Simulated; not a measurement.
# Phonons of MgF2 (Sellaite, P4_2/mnm) against volume

Aim: how do the optical modes of MgF2 (Sellaite, P4_2/mnm) move with volume?

Main program and level: unnamed code; DFT LDA, scalar-relativistic, plane waves, PAW; PAW set soft_1.

### Step 1. Starting point

Symmetry: P4_2/mnm, No. 136, tetragonal system. The conventional cell has a = 4.625 Å, b = 4.625 Å, c = 3.052 Å, α = 90.00°, β = 90.00°, γ = 90.00°. F has 3 Mg at 1.98 to 2.00 Å nearest. Nearest to Mg lie 6 F at 1.98 to 2.00 Å. Farther neighbours and most contacts between anions are not listed.

As a file:

```cif
data_structure
_symmetry_space_group_name_H-M 'P 1'
_symmetry_Int_Tables_number 1
_cell_length_a 4.6250
_cell_length_b 4.6250
_cell_length_c 3.0520
_cell_angle_alpha 90.000
_cell_angle_beta 90.000
_cell_angle_gamma 90.000
_cell_volume 65.28
loop_
_atom_site_label
_atom_site_type_symbol
_atom_site_fract_x
_atom_site_fract_y
_atom_site_fract_z
_atom_site_occupancy
F1 F 0.30300 0.30300 0.00000 1
F2 F 0.19700 0.80300 0.50000 1
F3 F 0.69700 0.69700 0.00000 1
F4 F 0.80300 0.19700 0.50000 1
Mg5 Mg 0.00000 0.00000 0.00000 1
Mg6 Mg 0.50000 0.50000 0.50000 1
```

### Step 2. Relaxation

Harmonic phonons are second derivatives at a point where the forces vanish, and they are wanted at zero stress, so atoms and cell are relaxed first.

input.yaml reads:

```yaml
crystal:
  lattice:
    - [4.625, 0.0, 0.0]
    - [0.0, 4.625, 0.0]
    - [0.0, 0.0, 3.052]
  atoms:
    - { symbol: F, position: [0.303, 0.303, 0.0] }
    - { symbol: F, position: [0.197, 0.803, 0.5] }
    - { symbol: F, position: [0.697, 0.697, 0.0] }
    - { symbol: F, position: [0.803, 0.197, 0.5] }
    - { symbol: Mg, position: [0.0, 0.0, 0.0] }
    - { symbol: Mg, position: [0.5, 0.5, 0.5] }
kpoints:
  mp_grid: { grid: [6, 6, 8] }
hamiltonian:
  xc: lda
  pseudopotentials: { kind: paw, paw: { folder: soft_1 }, xc_functional: pbe }
scf:
  occupations: { method: gaussian, width: 0.02 }
output:
  forces: true
  stress: true
  eigenvalues: true
relax:
  adjacent_minimum: "off"
  f_tol: 0.005
  max_steps: 80
  cell: { stress_tol: 0.05 }
```

The run is started by

```sh
$ dft run input.yaml --threads 4 --pin off --max-ram 16384MiB --backend cpu --events-out ev --progress --plain --runs-dir out
```

Numbers of over 12 decimals in the logs are rounded to 6 here.

Log:

```text
Engine: dft, x86_64-unknown-linux-gnu
Pseudopotentials: kind: paw
Pseudopotential: F, paw, valence charge 7, recommended cutoff 420 eV (normal), soft_1/F.paw
Pseudopotential: Mg, paw, valence charge 10, recommended cutoff 420 eV (normal), soft_1/Mg.paw
Functional definition: SPW92
  exchange = slater_x
  correlation = pw_c
Crystal: 6 atoms, lattice volume = 65.284 Å³
Basis set: ecut = 420 eV, 1259 PW (Γ)
Bands: 30, of which v1, the nominal top of the filled ones, is band 24 counted from 1 (23 counted from 0)
Symmetry: 16 space group operations
Space group: P42/mnm (ITA 136), of the structure as read, at distance tolerance 4.0e-5 Å
k-points: 50 of 288
Non-local potential: F, projectors of the file, l = 0: 2, l = 1: 2, l = 2: 1
Non-local potential: Mg, projectors of the file, l = 0: 3, l = 1: 2, l = 2: 1
PAW form: soft (Blöchl's): semilocal exchange-correlation on the pseudo side does not see the compensation charge
PAW frozen core: F, regenerated for the run's functional, and the local potential with it (the file was generated under x = pbe(κ = 0.804, μ = 0.219515), c = pbe(β = 0.066725))
PAW frozen core: Mg, regenerated for the run's functional, and the local potential with it (the file was generated under x = pbe(κ = 0.804, μ = 0.219515), c = pbe(β = 0.066725))
PAW one-centre angular grid: F, 110 points (default); XC on 64 Gauss nodes
PAW one-centre angular grid: Mg, 110 points (default); XC on 64 Gauss nodes
Initial density: superposition of atomic densities (chi_scale 0.1, normalization cell, long waves kept (reshape's long-wave potential 0.01 eV rms))
Initial wavefunctions: pseudopotential atomic-orbital guess
Functional: x = slater, c = lda
SCF iter   1: F=—  HF=-6990.983083 eV  |F-HF|=—  |Δ(HF+E_count)|=         —  Δρ=1.18e-1  dr2=6.17e0  ethr=3.10e-3  ⟨swp⟩=6.0  Hψ=7230  notcnv=0
preconditioner: auto → Resta (q_TF=auto, 2.592 Å⁻¹)  ε∞=3.0  [insulator: Δε(μ)=5.449 eV  Ē_g=18.381 eV  σ=0.020 eV  W_gap=1.00  n_scr=18 (ndim 8)  ℏωp=26.0 eV  f_vac=0.001  D(μ)=0.00/eV (n_scr^D=0)  ε∞_Penn≈3.0]
SCF iter   2: F=—  HF=-6989.045167 eV  |F-HF|=—  |Δ(HF+E_count)|=    1.94e0  Δρ=4.78e-2  dr2=1.29e0  ethr=3.10e-3  ⟨swp⟩=3.0  Hψ=3378  notcnv=0  defer=99
SCF iter   3: F=—  HF=-6988.729570 eV  |F-HF|=—  |Δ(HF+E_count)|=   3.16e-1  Δρ=1.91e-2  dr2=2.65e-1  ethr=2.68e-3  ⟨swp⟩=3.4  Hψ=2727  notcnv=0  defer=99
SCF iter   4: F=—  HF=-6988.637863 eV  |F-HF|=—  |Δ(HF+E_count)|=   9.17e-2  Δρ=3.72e-3  dr2=1.13e-2  ethr=5.53e-4  ⟨swp⟩=3.2  Hψ=2453  notcnv=0  defer=99
SCF iter   5: F=—  HF=-6988.635192 eV  |F-HF|=—  |Δ(HF+E_count)|=   2.67e-3  Δρ=1.30e-3  dr2=7.21e-4  ethr=2.36e-5  ⟨swp⟩=3.5  Hψ=2911  notcnv=0  defer=93
SCF iter   6: F=—  HF=-6988.635339 eV  |F-HF|=—  |Δ(HF+E_count)|=   1.46e-4  Δρ=1.42e-4  dr2=9.79e-6  ethr=1.50e-6  ⟨swp⟩=1.1  Hψ=1415  notcnv=0  defer=93
SCF iter   7: F=—  HF=-6988.635342 eV  |F-HF|=—  |Δ(HF+E_count)|=   3.43e-6  Δρ=2.03e-5  dr2=1.72e-7  ethr=2.04e-8  ⟨swp⟩=2.1  Hψ=2244  notcnv=0  defer=92
SCF iter   8: F=-6988.635342 eV  HF=-6988.635342 eV  |F-HF|=3.60e-9  |Δ(HF+E_count)|=   1.35e-7  Δρ=2.83e-6  dr2=5.47e-9  ethr=2.08e-10  ⟨swp⟩=10.4  Hψ=6927  notcnv=0
SCF 1 converged in 8 iterations: F = -6988.635342 eV  dr2 = 5.47e-9
  greatest PAW one-centre occupation: 1.000 electrons in one spin orbital (limit 2), on the Mg atom at site 5 (counted from 0), in its partial waves of l = 1
relax step   1: F+E_penalty+E_count = -6988.63534211 eV  Δ(F+E_penalty+E_count) = +0.000e0 eV  max|allowed force component| = 4.148e-2 eV/Å  Δτ_max = 0.0000 Å  P = -4.385 GPa  Ω = 65.284 Å³  (8 SCF iters, dr2 threshold 1.00e-7 eV, accepted)
Crystal: 6 atoms, lattice volume = 64.308 Å³
Basis set: ecut = 420 eV, 1227 PW (Γ)
Initial density: handed on by an earlier stage of this run
Initial wavefunctions: those handed on with the density
iter 1 solved again at ethr=2.25e-6 eV; its pass at ethr=3.10e-3 eV (dr2=1.08e-3 eV) is discarded
SCF iter   1: F=—  HF=-6988.661652 eV  |F-HF|=—  |Δ(HF+E_count)|=         —  Δρ=1.29e-3  dr2=1.10e-3  ethr=2.25e-6  ⟨swp⟩=1.7  Hψ=7418  notcnv=0
preconditioner: auto → Resta (q_TF=auto, 2.598 Å⁻¹)  ε∞=2.8  [insulator: Δε(μ)=6.880 eV  Ē_g=19.405 eV  σ=0.020 eV  W_gap=1.00  n_scr=18 (ndim 8)  ℏωp=26.2 eV  f_vac=0.073  D(μ)=0.00/eV (n_scr^D=0)  ε∞_Penn≈2.8]
SCF iter   2: F=—  HF=-6988.661210 eV  |F-HF|=—  |Δ(HF+E_count)|=   4.42e-4  Δρ=7.13e-4  dr2=3.98e-4  ethr=2.25e-6  ⟨swp⟩=2.0  Hψ=2324  notcnv=0
SCF iter   3: F=—  HF=-6988.661033 eV  |F-HF|=—  |Δ(HF+E_count)|=   1.77e-4  Δρ=1.98e-4  dr2=2.76e-5  ethr=8.29e-7  ⟨swp⟩=2.8  Hψ=2579  notcnv=0
SCF iter   4: F=—  HF=-6988.661024 eV  |F-HF|=—  |Δ(HF+E_count)|=   8.79e-6  Δρ=1.09e-4  dr2=3.45e-6  ethr=5.75e-8  ⟨swp⟩=2.0  Hψ=2262  notcnv=0
SCF iter   5: F=-6988.661023 eV  HF=-6988.661023 eV  |F-HF|=3.14e-8  |Δ(HF+E_count)|=   8.82e-7  Δρ=2.19e-5  dr2=2.01e-7  ethr=1.25e-9  ⟨swp⟩=7.0  Hψ=6772  notcnv=0
SCF 2 converged in 5 iterations: F = -6988.661023 eV  dr2 = 2.01e-7
relax step   2: F+E_penalty+E_count = -6988.66102326 eV  Δ(F+E_penalty+E_count) = -2.568e-2 eV  max|allowed force component| = 1.706e-2 eV/Å  Δτ_max = 0.0015 Å  P = -2.807 GPa  Ω = 64.308 Å³  energy of the carried Pulay correction = +3.732e-3 eV  (5 SCF iters, dr2 threshold 6.00e-7 eV, accepted)
Crystal: 6 atoms, lattice volume = 62.652 Å³
Basis set: ecut = 420 eV, 1203 PW (Γ)
iter 1 solved again at ethr=6.56e-6 eV; its pass at ethr=3.10e-3 eV (dr2=3.15e-3 eV) is discarded
SCF iter   1: F=—  HF=-6988.683380 eV  |F-HF|=—  |Δ(HF+E_count)|=         —  Δρ=2.17e-3  dr2=3.16e-3  ethr=6.56e-6  ⟨swp⟩=1.7  Hψ=7415  notcnv=0
preconditioner: auto → Resta (q_TF=auto, 2.610 Å⁻¹)  ε∞=2.8  [insulator: Δε(μ)=7.059 eV  Ē_g=19.667 eV  σ=0.020 eV  W_gap=1.00  n_scr=18 (ndim 8)  ℏωp=26.5 eV  f_vac=0.067  D(μ)=0.00/eV (n_scr^D=0)  ε∞_Penn≈2.8]
SCF iter   2: F=—  HF=-6988.682065 eV  |F-HF|=—  |Δ(HF+E_count)|=   1.31e-3  Δρ=1.18e-3  dr2=1.13e-3  ethr=6.56e-6  ⟨swp⟩=2.0  Hψ=2811  notcnv=0
SCF iter   3: F=—  HF=-6988.681563 eV  |F-HF|=—  |Δ(HF+E_count)|=   5.02e-4  Δρ=3.93e-4  dr2=9.17e-5  ethr=2.36e-6  ⟨swp⟩=2.1  Hψ=2450  notcnv=0
SCF iter   4: F=—  HF=-6988.681533 eV  |F-HF|=—  |Δ(HF+E_count)|=   2.95e-5  Δρ=2.12e-4  dr2=1.32e-5  ethr=1.91e-7  ⟨swp⟩=2.0  Hψ=2295  notcnv=0
SCF iter   5: F=-6988.681529 eV  HF=-6988.681529 eV  |F-HF|=1.45e-7  |Δ(HF+E_count)|=   3.98e-6  Δρ=3.97e-5  dr2=5.62e-7  ethr=1.25e-9  ⟨swp⟩=4.5  Hψ=7112  notcnv=0
SCF 3 converged in 5 iterations: F = -6988.681529 eV  dr2 = 5.62e-7
relax step   3: F+E_penalty+E_count = -6988.68152943 eV  Δ(F+E_penalty+E_count) = -2.051e-2 eV  max|allowed force component| = 5.244e-3 eV/Å  Δτ_max = 0.0005 Å  P = +0.129 GPa  Ω = 62.652 Å³  energy of the carried Pulay correction = +1.019e-2 eV  (5 SCF iters, dr2 threshold 6.00e-7 eV, accepted)
[...]
relax step   4: F+E_penalty+E_count = -6988.68140560 eV  Δ(F+E_penalty+E_count) = +1.238e-4 eV  max|allowed force component| = 5.642e-3 eV/Å  Δτ_max = 0.0014 Å  P = +0.031 GPa  Ω = 62.700 Å³  energy of the carried Pulay correction = +1.000e-2 eV  (4 SCF iters, dr2 threshold 8.97e-8 eV, accepted)
[...]
relax step   5: F+E_penalty+E_count = -6988.68132584 eV  Δ(F+E_penalty+E_count) = +7.976e-5 eV  max|allowed force component| = 6.097e-4 eV/Å  Δτ_max = 0.0007 Å  P = +0.001 GPa  Ω = 62.723 Å³  energy of the carried Pulay correction = +9.906e-3 eV  (5 SCF iters, dr2 threshold 1.99e-9 eV, accepted)
[...]
relax step   6: F+E_penalty+E_count = -6988.67349992 eV  Δ(F+E_penalty+E_count) = +7.826e-3 eV  max|allowed force component| = 4.691e-4 eV/Å  Δτ_max = 0.0000 Å  P = -0.255 GPa  Ω = 62.723 Å³  stress off target by 2.57e-1 GPa  SCF on the basis re-selected at this cell (its energy is not comparable with the rows above)  (6 SCF iters)
[...]
relax step   7: F+E_penalty+E_count = -6988.67415712 eV  Δ(F+E_penalty+E_count) = -6.572e-4 eV  max|allowed force component| = 5.930e-4 eV/Å  Δτ_max = 0.0004 Å  P = -0.000 GPa  Ω = 62.584 Å³  energy of the carried Pulay correction = +5.460e-4 eV  (4 SCF iters, dr2 threshold 1.66e-7 eV, accepted)
iter 1 solved again at ethr=9.30e-8 eV; its pass at ethr=3.10e-3 eV (dr2=4.46e-5 eV) is discarded
SCF iter   1: F=—  HF=-6988.673578 eV  |F-HF|=—  |Δ(HF+E_count)|=         —  Δρ=3.79e-5  dr2=1.97e-7  ethr=9.30e-8  ⟨swp⟩=3.0  Hψ=11214  notcnv=0
preconditioner: auto → Resta (q_TF=auto, 2.610 Å⁻¹)  ε∞=2.8  [insulator: Δε(μ)=7.081 eV  Ē_g=19.683 eV  σ=0.020 eV  W_gap=1.00  n_scr=18 (ndim 8)  ℏωp=26.6 eV  f_vac=0.071  D(μ)=0.00/eV (n_scr^D=0)  ε∞_Penn≈2.8]
SCF iter   2: F=—  HF=-6988.673578 eV  |F-HF|=—  |Δ(HF+E_count)|=   2.73e-8  Δρ=1.27e-5  dr2=2.54e-8  ethr=4.11e-10  ⟨swp⟩=2.0  Hψ=2518  notcnv=0
SCF iter   3: F=—  HF=-6988.673578 eV  |F-HF|=—  |Δ(HF+E_count)|=   1.19e-9  Δρ=6.50e-6  dr2=6.34e-9  ethr=5.28e-11  ⟨swp⟩=1.0  Hψ=1500  notcnv=0
SCF iter   4: F=—  HF=-6988.673578 eV  |F-HF|=—  |Δ(HF+E_count)|=  4.82e-11  Δρ=3.97e-7  dr2=1.32e-10  ethr=1.32e-11  ⟨swp⟩=1.0  Hψ=1500  notcnv=0
SCF iter   5: F=-6988.673578 eV  HF=-6988.673578 eV  |F-HF|=3.64e-12  |Δ(HF+E_count)|=  1.73e-11  Δρ=8.03e-8  dr2=2.02e-12  ethr=1.00e-12  ⟨swp⟩=4.7  Hψ=5268  notcnv=0
SCF 8 converged in 5 iterations: F = -6988.673578 eV  dr2 = 2.02e-12
relax step   8: F+E_penalty+E_count = -6988.67357784 eV  Δ(F+E_penalty+E_count) = +5.793e-4 eV  max|allowed force component| = 6.082e-4 eV/Å  Δτ_max = 0.0000 Å  P = -0.011 GPa  Ω = 62.584 Å³  stress off target by 1.14e-2 GPa  SCF on the basis re-selected at this cell (its energy is not comparable with the rows above)  (5 SCF iters)
basis re-selected at this cell: Δ(F+E_penalty+E_count) = +5.793e-4 eV, ΔP = -0.011 GPa vs the last step (what re-selecting the basis moved, of the pressure what is left beyond the Pulay correction that the steps carried, after the strain that the cell walked since its last selection, with what the two solves' SCF thresholds leave and, on support functions, any second-order correction that the steps lacked; it is no m [...]
SCF converged after 5 iterations
Free energy (F): -6988.673578 eV
Harris-Foulkes:  -6988.673578 eV  (|F-HF|=3.64e-12)
Internal energy: -6988.673578 eV  (E = F + TS)
E sigma→0 (E₀):  -6988.673578 eV
Fermi energy:    5.945837 eV
--- Per-component energies (eV) ---
  E_band       = -811.761245
  E_kinetic    = 936.305657
  E_local      = -5431.209496  (includes V_loc(G=0)·N_el)
  E_nonlocal   = 748.519040
  E_hartree    = 1890.867329
  E_xc         = -357.517511
  E_vxc        = -463.376223  (∫ρ·V_xc dr)
  E_paw        = -1328.024949  (= ΣΔE_a)
  E_vpaw       = -383.736696  (= ΣTr[D̂ρ^β])
  E_aug_tail   = 0.001925  (compensation charges beyond the density's cutoff)
  E_ewald      = -3448.369538
  E_core_change = 0.753966  (= ΣΔE_core)
  E_smearing   = -0.000000  (= −TS)
  E_closure    = 0.000000  (closes the sum)
  Σ components = -6988.673578   (vs F -6988.673578, Δ=0.00e0)
--- Forces (eV/Å), atoms counted from 1 ---
  atom   1  F      0.00060816     0.00060816     0.00000000
  atom   2  F     -0.00060816     0.00060816    -0.00000000
  atom   3  F     -0.00060816    -0.00060816    -0.00000000
  atom   4  F      0.00060816    -0.00060816     0.00000000
  atom   5  Mg    -0.00000000     0.00000000    -0.00000000
  atom   6  Mg    -0.00000000    -0.00000000    -0.00000000
  max |Σ_I F_I| component: 4.34e-19 eV/Å
--- Stress (GPa, compression-positive) ---
       -0.010820       0.000000       0.000000
        0.000000      -0.010820       0.000000
        0.000000       0.000000      -0.011434
  P = ⅓ Tr σ = -0.0110 GPa (-0.110 kbar)
--- Band table (eV; the first three rows and the last of 50) ---
  k-point 0: bands = [... 20 lower, 1.6545, 2.0749, 2.0749, 2.4052, 9.4865, 14.5418, 14.5418, 15.9190, ... 2 higher]
  k-point 1: bands = [... 20 lower, 1.3387, 2.0173, 2.0173, 2.3211, 9.9653, 14.9024, 14.9024, 16.1454, ... 2 higher]
  k-point 2: bands = [... 20 lower, 0.7019, 1.8535, 1.8535, 2.0676, 11.1570, 15.7964, 15.7964, 16.3075, ... 2 higher]
  k-point 49: bands = [... 20 lower, 1.7461, 1.7461, 1.8975, 1.8975, 15.5467, 15.5467, 15.8195, 15.8195, ... 2 higher]
--- Relaxed structure (6 steps of the walk, 6 accepted, 2 SCFs on fresh bases) ---
  F+E_penalty+E_count = -6988.67357784 eV   max|allowed force component| = 6.082e-4 eV/Å   (the final SCF, on the basis selected at the relaxed cell)
  cell:  # Å, volume = 62.5843 Å³
    - [4.557084, 0, 0.0]
    - [0, 4.557084, 0.0]
    - [0.0, 0.0, 3.013641]
  atoms:
    - { symbol: F, position: [0.302989, 0.302989, 0.0] }
    - { symbol: F, position: [0.197011, 0.802989, 0.5] }
    - { symbol: F, position: [0.697011, 0.697011, 0.0] }
    - { symbol: F, position: [0.802989, 0.197011, 0.5] }
    - { symbol: Mg, position: [0, 0, 0.0] }
    - { symbol: Mg, position: [0.500000, 0.500000, 0.5] }
```

Run time: 5.1 s. Hardware: 4 threads of Intel Xeon 6975P-C (Granite Rapids), shared host; peak memory 0.45 GiB; 18 s of CPU time.

The steps of the relaxation:

```tsv
step	energy less that of the first step (eV)	largest force component (eV/Å)	pressure (GPa)	volume (Å³)
1	0.0000	0.0415	-4.38	65.28
2	-0.0257	0.0171	-2.81	64.31
3	-0.0462	0.0052	0.13	62.65
4	-0.0461	0.0056	0.03	62.70
5	-0.0460	0.0006	0.00	62.72
6*	-0.0382	0.0005	-0.25	62.72
7	-0.0388	0.0006	0.00	62.58
8*	-0.0382	0.0006	-0.01	62.58
```

Relaxation steps marked * repeat the geometry before them on a plane-wave basis chosen anew for their cell, so energy and pressure can jump there.

The run keeps the 16 symmetry operations that it works with, so distortions that break them were not tested.

```tsv
conventional cell, symmetrised	before	after	change
a (Å)	4.625	4.557	-1.5 %
b (Å)	4.625	4.557	-1.5 %
c (Å)	3.052	3.014	-1.3 %
volume (Å³/atom)	10.88	10.43	-4.1 %
```

Final coordinates:

```cif
data_structure
_symmetry_space_group_name_H-M 'P 1'
_symmetry_Int_Tables_number 1
_cell_length_a 4.5571
_cell_length_b 4.5571
_cell_length_c 3.0136
_cell_angle_alpha 90.000
_cell_angle_beta 90.000
_cell_angle_gamma 90.000
_cell_volume 62.58
loop_
_atom_site_label
_atom_site_type_symbol
_atom_site_fract_x
_atom_site_fract_y
_atom_site_fract_z
_atom_site_occupancy
F1 F 0.30299 0.30299 0.00000 1
F2 F 0.19701 0.80299 0.50000 1
F3 F 0.69701 0.69701 0.00000 1
F4 F 0.80299 0.19701 0.50000 1
Mg5 Mg 0.00000 0.00000 0.00000 1
Mg6 Mg 0.50000 0.50000 0.50000 1
```

This step gave:

```
pressure          : -0.01102 GPa
gap on the k-mesh : 7.081 eV
volume per atom   : 10.43 Å³
```

In this step the volume went from 10.88 to 10.43 Å³/atom.

### Step 3. Tight relaxation

Phonons need small forces and stress, so the relaxation is finished with tight tolerances on 8×8×8 k points.

input.yaml reads:

```yaml
crystal:
  lattice:
    - [4.5570840272, 0.0, 0.0]
    - [0.0, 4.5570840272, 0.0]
    - [0.0, 0.0, 3.0136406216]
  atoms:
    - { symbol: F, position: [0.3029892288, 0.3029892288, 0.0] }
    - { symbol: F, position: [0.1970107712, 0.8029892288, 0.5] }
    - { symbol: F, position: [0.6970107712, 0.6970107712, 0.0] }
    - { symbol: F, position: [0.8029892288, 0.1970107712, 0.5] }
    - { symbol: Mg, position: [0.0, 0.0, 0.0] }
    - { symbol: Mg, position: [0.5, 0.5, 0.5] }
kpoints:
  mp_grid: { grid: [8, 8, 8] }
hamiltonian:
  xc: lda
  pseudopotentials: { kind: paw, paw: { folder: soft_1 }, xc_functional: pbe }
scf:
  occupations: { method: fixed }
output:
  forces: true
  stress: true
  eigenvalues: true
relax:
  adjacent_minimum: "off"
  f_tol: 0.001
  max_steps: 60
  cell: { stress_tol: 0.01 }
```

Log:

```text
[...]
Crystal: 6 atoms, lattice volume = 62.584 Å³
Basis set: ecut = 420 eV, 1203 PW (Γ)
Bands: 30, of which v1, the nominal top of the filled ones, is band 24 counted from 1 (23 counted from 0)
Symmetry: 16 space group operations
[...]
k-points: 75 of 512
[...]
cell:  # Å, volume = 62.5822 Å³
    - [4.556993, 0.0, 0.0]
    - [0.0, 4.556993, 0.0]
    - [0.0, 0.0, 3.013658]
  atoms:
    - { symbol: F, position: [0.302994, 0.302994, 0.0] }
    - { symbol: F, position: [0.197006, 0.802994, 0.500000] }
    - { symbol: F, position: [0.697006, 0.697006, 0.0] }
    - { symbol: F, position: [0.802994, 0.197006, 0.500000] }
    - { symbol: Mg, position: [0, 0, 0.0] }
    - { symbol: Mg, position: [0.5, 0.5, 0.500000] }
[key lines of the parts left out:]
SCF converged after 7 iterations
Free energy (F): -6988.673555 eV
Fermi energy:    2.405494 eV
P = ⅓ Tr σ = -0.0074 GPa (-0.074 kbar)
```

It took 2.8 s on 4 threads; peak memory 0.47 GiB; 10 s of CPU time.

Little changed from the start: no atom moved by 0.005 Å and no cell edge by 0.1 %.

This step gave:

| Item | Value |
| --- | --- |
| pressure | -0.007391 GPa |
| gap on the k-mesh | 7.082 eV |

The largest force component left is 0.35 meV/Å and the pressure is -0.007 GPa, within the tolerances set. The cell now holds 10.43 Å³/atom.

(Part 1 of 3 ends here.)

[Logs are printed without paths, hosts, clocks, repeated set-up lines and the standing remarks that a program may print on its own settings, such as how far it seeks lower states.]

[Hosts, paths, dates, database ids (printed as entryN), source tags and the programs' standing remarks are cut or masked in the printed files.]
